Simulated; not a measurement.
**Screened interactions in TaS2 (P-3m1)**

Wanted: the parameters of a Hubbard-Kanamori model for TaS2 (P-3m1).

Main program and level: unnamed code; non-magnetic LDA, then constrained RPA, plane waves, PAW.

### 1. The starting structure

It takes space group P-3m1 (No. 164, trigonal). Conventional cell: a = 3.350 Å, b = 3.350 Å, c = 5.860 Å, α = 90.00°, β = 90.00°, γ = 120.00°. Ta has 6 S at 2.43 Å nearest. S has 3 Ta at 2.43 Å nearest. Farther neighbours and most contacts between anions are not listed.

The cell and positions come from the Crystallography Open Database and are kept as given unless a step says otherwise. The program's search for lower electronic states was switched off, so nothing shows that the state found is the lowest. Spin-orbit coupling is left out unless a step names it. The default PAW set here is soft_2. Its files were made with PBE.

### 2. LDA bands and orbital weights

This step: DFT, LDA, plane waves, PAW.

Input file input.yaml:

```yaml
crystal:
  lattice:
    - [2.36880772, -2.36880772, 0.0]
    - [-2.36880772, 0.0, -2.36880772]
    - [3.38327258, 3.38327258, -3.38327258]
  atoms:
    - { symbol: Ta, position: [0.0, 0.0, 0.0] }
    - { symbol: S, position: [0.3333333333, 0.6666666667, 0.25] }
    - { symbol: S, position: [0.6666666667, 0.3333333333, 0.75] }
kpoints:
  mp_grid: { grid: [12, 12, 4] }
  band_path:
    path:
      - [[0.0, 0.0, 0.0], [0.5, 0.0, 0.0], [0.33333333, 0.33333333, 0.0], [0.0, 0.0, 0.0], [0.0, 0.0, 0.5], [0.5, 0.0, 0.5], [0.33333333, 0.33333333, 0.5], [0.0, 0.0, 0.5]]
      - [[0.5, 0.0, 0.5], [0.5, 0.0, 0.0]]
      - [[0.33333333, 0.33333333, 0.5], [0.33333333, 0.33333333, 0.0]]
    npoints: 10
hamiltonian:
  xc: lda
scf:
  occupations: { method: gaussian, width: 0.08 }
  n_extra_bands: 19
  max_iter: 150
  lower_state_search: "off"
output:
  eigenvalues: true
  fatbands: true
  write_density: true
  write_potential: true
  elf: true
  volumetric_format: npy
```

On the command line:

```sh
$ dft run input.yaml --threads 4 --pin off --max-ram 14745MiB --backend cpu --events-out ev --progress --plain --runs-dir out
```

Numbers of over 12 decimals in the logs are rounded to 6 here.

What it wrote:

```text
scf.n_extra_bands = 19 over 13 filled bands (N_el = 25.0): the run solves 32 bands
Engine: dft, aarch64-unknown-linux-gnu
Pseudopotentials: kind: paw
Pseudopotential: Ta, paw, valence charge 13, recommended cutoff 420 eV (normal), Ta.paw
Pseudopotential: S, paw, valence charge 6, recommended cutoff 420 eV (normal), S.paw
Functional definition: SPW92
  exchange = slater_x
  correlation = pw_c
Crystal: 3 atoms, lattice volume = 56.953 Å³
Basis set: ecut = 420 eV, 1135 PW (Γ)
Bands: 32, of which v1, the nominal top of the filled ones, is band 13 counted from 1 (12 counted from 0)
Symmetry: 12 space group operations
Space group: P-3m1 (ITA 164), of the structure as read, at distance tolerance 3.8e-5 Å
k-points: 69 of 576
Non-local potential: Ta, projectors of the file, l = 0: 3, l = 1: 2, l = 2: 2, l = 3: 1
Non-local potential: S, projectors of the file, l = 0: 2, l = 1: 2, l = 2: 2
PAW form: soft (Blöchl's): semilocal exchange-correlation on the pseudo side does not see the compensation charge
PAW frozen core: Ta, regenerated for the run's functional, and the local potential with it (the file was generated under x = pbe(κ = 0.804, μ = 0.219515), c = pbe(β = 0.066725))
PAW frozen core: S, regenerated for the run's functional, and the local potential with it (the file was generated under x = pbe(κ = 0.804, μ = 0.219515), c = pbe(β = 0.066725))
PAW one-centre angular grid: Ta, 590 points (default); XC on 64 Gauss nodes
PAW one-centre angular grid: S, 110 points (default); XC on 64 Gauss nodes
Initial density: superposition of atomic densities (neutral atoms: chi_scale 0, normalization atom), corrected by the library's trained network
Initial wavefunctions: pseudopotential atomic-orbital guess
Functional: x = slater, c = lda
SCF iter   1: F=—  HF=-11424.945750 eV  |F-HF|=—  |Δ(HF+E_count)|=         —  Δρ=7.94e-3  dr2=5.70e-2  ethr=1.77e-3  ⟨swp⟩=5.3  Hψ=11091  notcnv=0  defer=584
preconditioner: auto → LDOS  [metal: Δε(μ)=0.029 eV  Ē_g=16.709 eV  σ=0.080 eV  W_gap=0.20  n_scr=10 (ndim 8)  ℏωp=20.3 eV  f_vac=0.012  D(μ)=1.80/eV (n_scr^D=10)  β→1.0]
SCF iter   2: F=—  HF=-11424.934570 eV  |F-HF|=—  |Δ(HF+E_count)|=   1.12e-2  Δρ=2.98e-3  dr2=4.20e-3  ethr=2.28e-4  ⟨swp⟩=1.0  Hψ=2761  notcnv=0  defer=692
preconditioner: auto → Kerker (q_TF=auto, 2.378 Å⁻¹)  [metal: Δε(μ)=0.055 eV  Ē_g=16.737 eV  σ=0.080 eV  W_gap=0.36  n_scr=10 (ndim 8)  ℏωp=20.3 eV  f_vac=0.009  D(μ)=1.88/eV (n_scr^D=22)  β→0.5]
SCF iter   3: F=—  HF=-11424.933558 eV  |F-HF|=—  |Δ(HF+E_count)|=   1.01e-3  Δρ=1.03e-3  dr2=6.73e-4  ethr=1.68e-5  ⟨swp⟩=2.4  Hψ=1701  notcnv=0  defer=692
SCF iter   4: F=—  HF=-11424.933419 eV  |F-HF|=—  |Δ(HF+E_count)|=   1.38e-4  Δρ=1.74e-4  dr2=2.99e-5  ethr=2.69e-6  ⟨swp⟩=2.1  Hψ=1540  notcnv=0  defer=692
SCF iter   5: F=—  HF=-11424.933412 eV  |F-HF|=—  |Δ(HF+E_count)|=   7.04e-6  Δρ=3.17e-5  dr2=3.21e-6  ethr=1.20e-7  ⟨swp⟩=2.1  Hψ=1684  notcnv=0  defer=692
SCF iter   6: F=—  HF=-11424.933412 eV  |F-HF|=—  |Δ(HF+E_count)|=   5.41e-7  Δρ=1.28e-5  dr2=2.52e-7  ethr=1.28e-8  ⟨swp⟩=2.1  Hψ=1493  notcnv=0  defer=692
SCF iter   7: F=-11424.933412 eV  HF=-11424.933412 eV  |F-HF|=1.34e-9  |Δ(HF+E_count)|=   2.00e-8  Δρ=2.17e-6  dr2=4.20e-9  ethr=4.00e-10  ⟨swp⟩=8.1  Hψ=10394  notcnv=0
SCF 1 converged in 7 iterations: F = -11424.933412 eV  dr2 = 4.20e-9
  greatest PAW one-centre occupation: 1.000 electrons in one spin orbital (limit 2), on the Ta atom at site 0 (counted from 0), in its partial waves of l = 0
NSCF: frozen V_eff on 93 k-points
SCF converged after 7 iterations
Free energy (F): -11424.933412 eV
Harris-Foulkes:  -11424.933412 eV  (|F-HF|=1.34e-9)
Internal energy: -11424.927406 eV  (E = F + TS)
E sigma→0 (E₀):  -11424.930409 eV
Entropy (-TS):   -0.006006 eV (-2.002 meV/atom)
Fermi energy:    10.396716 eV
--- Per-component energies (eV) ---
  E_band       = -191.669905
  E_kinetic    = 584.052582
  E_local      = -1425.845114  (includes V_loc(G=0)·N_el)
  E_nonlocal   = 79.375241
  E_hartree    = 540.939724
  E_xc         = -410.974668
  E_vxc        = -381.606023  (∫ρ·V_xc dr)
  E_paw        = -9286.830691  (= ΣΔE_a)
  E_vpaw       = -129.525125  (= ΣTr[D̂ρ^β])
  E_aug_tail   = 0.000128  (compensation charges beyond the density's cutoff)
  E_ewald      = -1506.209905
  E_core_change = 0.565298  (= ΣΔE_core)
  E_smearing   = -0.006006  (= −TS)
  E_closure    = -0.000000  (closes the sum)
  Σ components = -11424.933412   (vs F -11424.933412, Δ=0.00e0)
--- Band table (eV; the first three rows and the last of 69) ---
  k-point 0: bands = [... 9 lower, 9.1240, 9.6689, 9.6689, 10.3878, 10.3878, 10.6275, 14.4859, 14.4859, ... 15 higher]
  k-point 1: bands = [... 9 lower, 7.9274, 9.5976, 9.5976, 10.3731, 10.3731, 11.3044, 14.6922, 14.6922, ... 15 higher]
  k-point 2: bands = [... 9 lower, 6.8163, 9.5290, 9.5290, 10.3579, 10.3579, 11.6332, 14.9131, 14.9131, ... 15 higher]
  k-point 68: bands = [... 9 lower, 6.6369, 6.9065, 6.9065, 11.5964, 11.8142, 11.8142, 15.4571, 15.4571, ... 15 higher]
```

Wall time 2.9 s (4 threads of Arm Neoverse V1, shared host); peak memory 0.4 GiB; 11 s of CPU time.

The electronic bands at the labelled points (eV, zero at the Fermi level):

```tsv
point	band 10	band 11	band 12	band 13	band 14	band 15	band 16	band 17
Γ	-1.27	-0.73	-0.73	-0.01	-0.01	0.23	4.09	4.09
halfway	-3.92	-2.16	-1.74	-0.44	1.56	1.57	4.28	4.40
M	-4.07	-3.42	-2.21	-0.81	2.39	2.94	4.39	5.21
halfway	-3.86	-3.77	-3.13	0.43	2.24	2.46	4.17	4.54
K	-3.76	-3.76	-3.13	1.11	2.12	2.12	4.12	4.12
halfway	-3.69	-3.22	-1.81	0.12	1.19	2.24	3.53	5.23
Γ	-1.27	-0.73	-0.73	-0.01	-0.01	0.23	4.09	4.09
halfway	-2.47	-0.80	-0.80	-0.02	-0.02	0.91	4.30	4.30
A	-3.58	-0.87	-0.87	-0.04	-0.04	1.24	4.52	4.52
halfway	-3.96	-2.32	-2.12	-0.45	1.68	2.20	3.67	4.24
L	-4.20	-2.17	-1.92	-1.27	2.39	2.93	4.32	4.50
halfway	-4.12	-3.37	-2.58	-0.16	2.12	2.39	3.95	5.62
H	-3.76	-3.49	-3.49	1.20	1.42	1.42	5.06	5.06
halfway	-3.46	-3.33	-2.18	0.53	0.72	2.64	3.56	4.15
A	-3.58	-0.87	-0.87	-0.04	-0.04	1.24	4.52	4.52
jump to L	-4.20	-2.17	-1.92	-1.27	2.39	2.93	4.32	4.50
halfway	-4.14	-2.86	-2.06	-0.95	2.39	2.93	4.26	4.83
M	-4.07	-3.42	-2.21	-0.81	2.39	2.94	4.39	5.21
jump to H	-3.76	-3.49	-3.49	1.20	1.42	1.42	5.06	5.06
halfway	-3.62	-3.62	-3.43	1.16	1.73	1.73	4.60	4.60
K	-3.76	-3.76	-3.13	1.11	2.12	2.12	4.12	4.12
```

Of the projections kept (Ta 5d, S 3p), the largest for each band there; the rest of the weight can lie on other orbitals:

```tsv
point	band 10	band 11	band 12	band 13	band 14	band 15	band 16	band 17
Γ	S 3p 0.97	S 3p 0.98	S 3p 0.98	Ta 5d 0.95	Ta 5d 0.95	Ta 5d 0.64	S 3p 0.52	S 3p 0.52
M	S 3p 0.54	S 3p 0.96	S 3p 0.97	Ta 5d 0.63	Ta 5d 0.99	Ta 5d 0.79	S 3p 0.21	Ta 5d 0.50
K	S 3p 0.69	S 3p 0.69	S 3p 0.96	Ta 5d 0.83	Ta 5d 0.64	Ta 5d 0.64	Ta 5d 0.49	Ta 5d 0.49
Γ	S 3p 0.97	S 3p 0.98	S 3p 0.98	Ta 5d 0.95	Ta 5d 0.95	Ta 5d 0.64	S 3p 0.52	S 3p 0.52
A	S 3p 0.98	S 3p 0.99	S 3p 0.99	Ta 5d 0.95	Ta 5d 0.95	Ta 5d 0.59	S 3p 0.53	S 3p 0.53
L	S 3p 0.56	S 3p 0.94	S 3p 0.96	Ta 5d 0.70	Ta 5d 0.99	Ta 5d 0.81	S 3p 0.01	Ta 5d 0.50
```

Valence density in the ac plane at fractional y = 0.000, with atoms of Ta within 0.2 Å of it. It is the smooth field of the valence electrons, not physical close to the nuclei.

Ten even steps from '0' (0.0 e/Å³) to '9' (4.5 e/Å³):
```
89973100000013799
99852100000012589
77531000000001357
33210000000000123
11100000000000011
00000001111000000
00000001111000000
00000000110000000
00000000000000000
00000000000000000
00000000000000000
00000000000000000
00000000000000000
00000000000000000
00000000000000000
00000000000000000
00000000000000000
00000000000000000
00000000000000000
00000000000000000
00000000000000000
00000000110000000
00000001111000000
00000001111000000
11100000000000011
33210000000000123
77531000000001357
99852100000012589
89973100000013799
68973100000013798
```
Columns run along a (3.4 Å), rows up along c (5.9 Å). Atoms in or near the plane, at fractional coordinates: Ta at (0.00, 0.00).

Electrostatic potential energy in the ac plane at fractional y = 0.000, with atoms of Ta within 0.2 Å of it. With pseudopotentials it is smooth inside the atoms' cores, unlike the true potential.

Ten even steps from '0' (-56 eV) to '9' (15 eV):
```
00025789999875200
00145789999875410
22456889999886542
45567889999887655
67788898889988877
88889998888999888
99999988888899999
99999998888999999
99999998888999999
99999999999999999
99999999999999999
99999999999999999
99999999999999999
99999999999999999
99999999999999999
99999999999999999
99999999999999999
99999999999999999
99999999999999999
99999999999999999
99999998888999999
99999998888999999
99999988888899999
88889998888999888
67788899888988877
45567889999887655
22456889999886542
00145789999875410
00025789999875200
00024688998864200
```
Columns run along a (3.4 Å; values clipped at the 3rd and 97th percentile), rows up along c (5.9 Å). Atoms in or near the plane, at fractional coordinates: Ta at (0.00, 0.00).

### 3. Constrained RPA: Ta t2g, bands v1 to c2, 6×6×4 mesh, medium accuracy

Constrained RPA screens the interaction with every transition except those inside the target bands, which a later many-body model would treat itself.

This step: constrained RPA on LDA, plane waves, PAW.

input.yaml, the sections that differ from step 2:

```yaml
kpoints:
  mp_grid: { grid: [12, 12, 4] }
output:
  crpa:
    kmesh: [6, 6, 4]
    target_bands: [v1, c2]
    projections: [{ species: Ta, l: d, shell: 5, orbitals: [dxz, dyz, dxy] }]
  local_orbitals:
    kmesh: [6, 6, 4]
    orbitals: [{ species: Ta, l: d, shell: 5, orbitals: [dxz, dyz, dxy] }]
    window: { bands: [v1, c2] }
    seedname: lo
# crystal, hamiltonian, scf: as in step 2
```

What it wrote:

```text
[...]
Crystal: 3 atoms, lattice volume = 56.953 Å³
Basis set: ecut = 420 eV, 1135 PW (Γ)
Bands: 32, of which v1, the nominal top of the filled ones, is band 13 counted from 1 (12 counted from 0)
Symmetry: 12 space group operations
[...]
k-points: 69 of 576
[...]
SCF iter   1: F=—  HF=-11424.945751 eV  |F-HF|=—  |Δ(HF+E_count)|=         —  Δρ=7.94e-3  dr2=5.70e-2  ethr=1.77e-3  ⟨swp⟩=5.3  Hψ=11091  notcnv=0  defer=584
[...]
SCF iter   7: F=-11424.933412 eV  HF=-11424.933412 eV  |F-HF|=1.35e-9  |Δ(HF+E_count)|=   2.00e-8  Δρ=2.17e-6  dr2=4.19e-9  ethr=4.00e-10  ⟨swp⟩=8.1  Hψ=10392  notcnv=0
SCF 1 converged in 7 iterations: F = -11424.933412 eV  dr2 = 4.19e-9
[...]
NSCF: frozen V_eff on 27 k-points
[...]
cRPA screening: q 1/144
cRPA screening: q 2/144
cRPA screening: q 4/144 (q-point 3)
cRPA screening: q 5/144
cRPA screening: q 11/144 (q-point 6)
cRPA screening: q 17/144 (q-point 7)
cRPA screening: q 23/144 (q-point 8)
cRPA screening: q 29/144 (q-point 9)
cRPA screening: q 35/144 (q-point 10)
cRPA screening: q 41/144 (q-point 11)
cRPA screening: q 47/144 (q-point 12)
cRPA screening: q 53/144 (q-point 13)
cRPA screening: q 56/144 (q-point 14)
cRPA screening: q 62/144 (q-point 15)
cRPA screening: q 65/144 (q-point 29)
cRPA screening: q 71/144 (q-point 30)
cRPA screening: q 83/144 (q-point 31)
cRPA screening: q 89/144 (q-point 33)
cRPA screening: q 101/144 (q-point 34)
cRPA screening: q 113/144 (q-point 35)
cRPA screening: q 125/144 (q-point 36)
cRPA screening: q 137/144 (q-point 57)
cRPA screening: q 139/144 (q-point 58)
cRPA screening: q 143/144 (q-point 59)
SCF converged after 7 iterations
Free energy (F): -11424.933412 eV
[...]
Internal energy: -11424.927406 eV  (E = F + TS)
E sigma→0 (E₀):  -11424.930409 eV
Entropy (-TS):   -0.006006 eV (-2.002 meV/atom)
Fermi energy:    10.396716 eV
[...]
--- Band table (eV; the first three rows and the last of 69) ---
  k-point 0: bands = [... 9 lower, 9.1240, 9.6689, 9.6689, 10.3878, 10.3878, 10.6275, 14.4859, 14.4859, ... 15 higher]
  k-point 1: bands = [... 9 lower, 7.9274, 9.5976, 9.5976, 10.3731, 10.3731, 11.3044, 14.6922, 14.6922, ... 15 higher]
  k-point 2: bands = [... 9 lower, 6.8163, 9.5290, 9.5290, 10.3579, 10.3579, 11.6332, 14.9131, 14.9131, ... 15 higher]
  k-point 68: bands = [... 9 lower, 6.6369, 6.9065, 6.9065, 11.5964, 11.8142, 11.8142, 15.4571, 15.4571, ... 15 higher]
--- cRPA (band scheme, projected local orbitals): target bands 13..15 (1-based), 3 Wannier function(s), 6×6×4 mesh, 30 bands' worth read of 35 solved, ecut_chi 136.0 eV, v(q+G=0) probe_charge, pair densities all_electron ---
  bands read: the sum over 30 bands ends inside a degenerate multiplet in 3 slots, whose members it reads at an even weight; the widest, k=1: bands 30 to 31 (counted from 1) at 1/2 each
  χ-basis size per q: N_G = 196..216
  window electrons = 1.0000, filled by tetrahedron_uncorrected; constrained ε̄⁻¹(q = 0, 0) head = 0.088015; min gauge Gram eig = 0.4807
  Kanamori averages over each shell's own Wannier functions (sites counted from 0, functions from 1):
    Site 0, 5D, 3 of 5 d orbitals (Wannier functions 1, 2, 3; wannier90's mr 2, 3, 5):
      screened: U = 1.5216 eV, U' = 1.0992 eV, J = 0.1929 eV
      screened, to within: U = 1.6e-3 eV, U' = 1.6e-3 eV, J = 2.8e-4 eV
      bare: V = 8.5027 eV, V' = 7.8264 eV, J = 0.2775 eV
  Hermiticity witness max|P − P†| over intra, direct and exchange elements: 3.55e-15 eV (screened), 1.36e-23 eV (bare)
  Reality witness max|Im| over intra, direct and exchange elements: 1.29e-20 eV (screened), 1.50e-19 eV (bare)
```

Elapsed: 95 s, on 4 threads; peak memory 0.56 GiB.

Numbers from this step:

| Property | Result |
| --- | --- |
| U | 1.522 eV |
| U prime (inter-orbital) | 1.099 eV |
| J | 0.1929 eV |
| bare V | 8.503 eV |
| bare J | 0.2775 eV |
| stated bound on U | 0.001597 eV |
| U over bare V | 0.1789 |
| electrons in the window | 1.000 |
| head of the constrained inverse dielectric matrix | 0.08801 |
| least eigenvalue of the projection's overlap | 0.4807 |
| target functions | 3 |
| bands in the sums | 30 |
| r.m.s. miss of the model bands | 0.04343 eV |
| width of the target bands | 4.205 eV |
| weight of the projected orbitals in the window | 0.7429 |

On the Ta t2g shell, screening brings the on-site interaction from 8.5 eV down to U = 1.52 eV.

Kanamori averages over each shell's functions. Crpa shells, by row:

```tsv
site	element	shell	orbitals	U (eV)	U' (eV)	J (eV)	bare V (eV)	bare V' (eV)	bare J (eV)	bound on U (eV)
1	Ta	5D	3	1.522	1.099	0.1929	8.503	7.826	0.2775	0.001597
```

Density-density elements U_iijj, eV. U matrix, by row:

```tsv
orbital	Ta1 dxz	Ta1 dyz	Ta1 dxy
Ta1 dxz	1.522	1.099	1.099
Ta1 dyz	1.099	1.522	1.099
Ta1 dxy	1.099	1.099	1.522
```

Exchange elements U_ijji, eV. J matrix, by row:

```tsv
orbital	Ta1 dxz	Ta1 dyz	Ta1 dxy
Ta1 dxz	-	0.193	0.193
Ta1 dyz	0.193	-	0.193
Ta1 dxy	0.193	0.193	-
```

Projected local orbitals of the target window. Electronic bands along the path, in eV, zero at the Fermi level; # counts the bands kept:

```tsv
point	#1	#2	#3
Γ	-0.01	-0.01	0.23
halfway	-0.43	1.61	1.63
M	-0.81	2.39	2.94
halfway	0.48	2.19	2.51
K	1.11	2.12	2.12
halfway	0.12	1.19	2.24
Γ	-0.01	-0.01	0.23
halfway	-0.02	-0.02	0.91
A	-0.04	-0.04	1.24
halfway	-0.45	1.71	2.26
L	-1.27	2.39	2.93
halfway	-0.14	2.10	2.38
H	1.20	1.42	1.42
halfway	0.53	0.72	2.64
A	-0.04	-0.04	1.24
jump to L	-1.27	2.39	2.93
halfway	-0.95	2.39	2.93
M	-0.81	2.39	2.94
jump to H	1.20	1.42	1.42
halfway	1.16	1.73	1.73
K	1.11	2.12	2.12
```

The same for Kohn-Sham, solved directly:

```tsv
point	#1	#2	#3
Γ	-0.01	-0.01	0.23
M	-0.81	2.39	2.94
K	1.11	2.12	2.12
Γ	-0.01	-0.01	0.23
A	-0.04	-0.04	1.24
L	-1.27	2.39	2.93
H	1.20	1.42	1.42
A	-0.04	-0.04	1.24
L	-1.27	2.39	2.93
M	-0.81	2.39	2.94
H	1.20	1.42	1.42
K	1.11	2.12	2.12
```

The first set of electronic bands as a text plot (rows in eV):

```
    2.8 |       ***                       **             ****
    2.7 |      *        *                   *     ***
    2.5 |          *   * *               *       *   *
    2.3 |     * *** * *   *            *******           ****
    2.1 |      *   ***                * *    *        *         *
    2.0 |    **       *              * *      * *
    1.8 |    *         *   *                  *                *
    1.6 |               *           *                  *      *
    1.4 |   *            *  *         *        *             *
    1.3 |   *             *       **           *        *    *
    1.1 |            **          *              *             ***
    0.9 |  *        *  *   * *       *          ***
    0.7 |                       *                *****
    0.6 | *             *   *       *              ** *
    0.4 |          *          *               *      ***
    0.2 |*               *   * *                        *
    0.0 |**               *** ********                  *
   -0.1 |  *      *                   *      *
   -0.3 |   *
   -0.5 |
   -0.7 |    **  *                     *
   -0.8 |      **                       *   *              **
   -1.0 |                                *                *
   -1.2 |                                 **             *
         Γ       M   K         Γ   A       L   H        A|L M|H K
```

Onsite levels, by row:

```tsv
orbital	level less Fermi level (eV)
Ta1 dxz	1.271
Ta1 dyz	1.271
Ta1 dxy	1.271
```

Largest distinct elements between sites. Hoppings, by row:

```tsv
from	to	cell	distance (Å)	t (eV)
Ta1 dyz	Ta1 dyz	-1 -1 0	3.35	-0.7008
Ta1 dxy	Ta1 dxy	-1 -1 0	3.35	0.1741
Ta1 dxy	Ta1 dxz	-1 -1 0	3.35	-0.1054
Ta1 dxz	Ta1 dxz	0 -2 0	6.7	-0.0725
Ta1 dyz	Ta1 dyz	-1 0 1	6.75	-0.0722
Ta1 dyz	Ta1 dyz	3 3 0	10.05	-0.0575
Ta1 dxz	Ta1 dyz	0 0 -1	5.86	-0.0558
Ta1 dxy	Ta1 dyz	2 1 0	5.802	0.0466
Ta1 dxz	Ta1 dxy	0 1 -1	6.75	0.0338
Ta1 dxz	Ta1 dyz	-3 -2 0	8.863	0.0229
Ta1 dxy	Ta1 dxz	-2 -2 0	6.7	0.0203
Ta1 dyz	Ta1 dxz	0 -2 -1	8.901	0.0179
```

(Continued in part 2 of 2.)

[Paths, hosts, dates, memory and timing lines, banners, echoed tables and standing remarks are left out of the program output.]

[Logs are printed without paths, hosts, clocks, repeated set-up lines and the standing remarks that a program may print on its own settings, such as how far it seeks lower states.]

[Runs of the session that timed out or met a known fault of the program may be left out.]

[Hosts, paths, dates, database ids (printed as entryN), source tags and the programs' standing remarks are cut or masked in the printed files.]
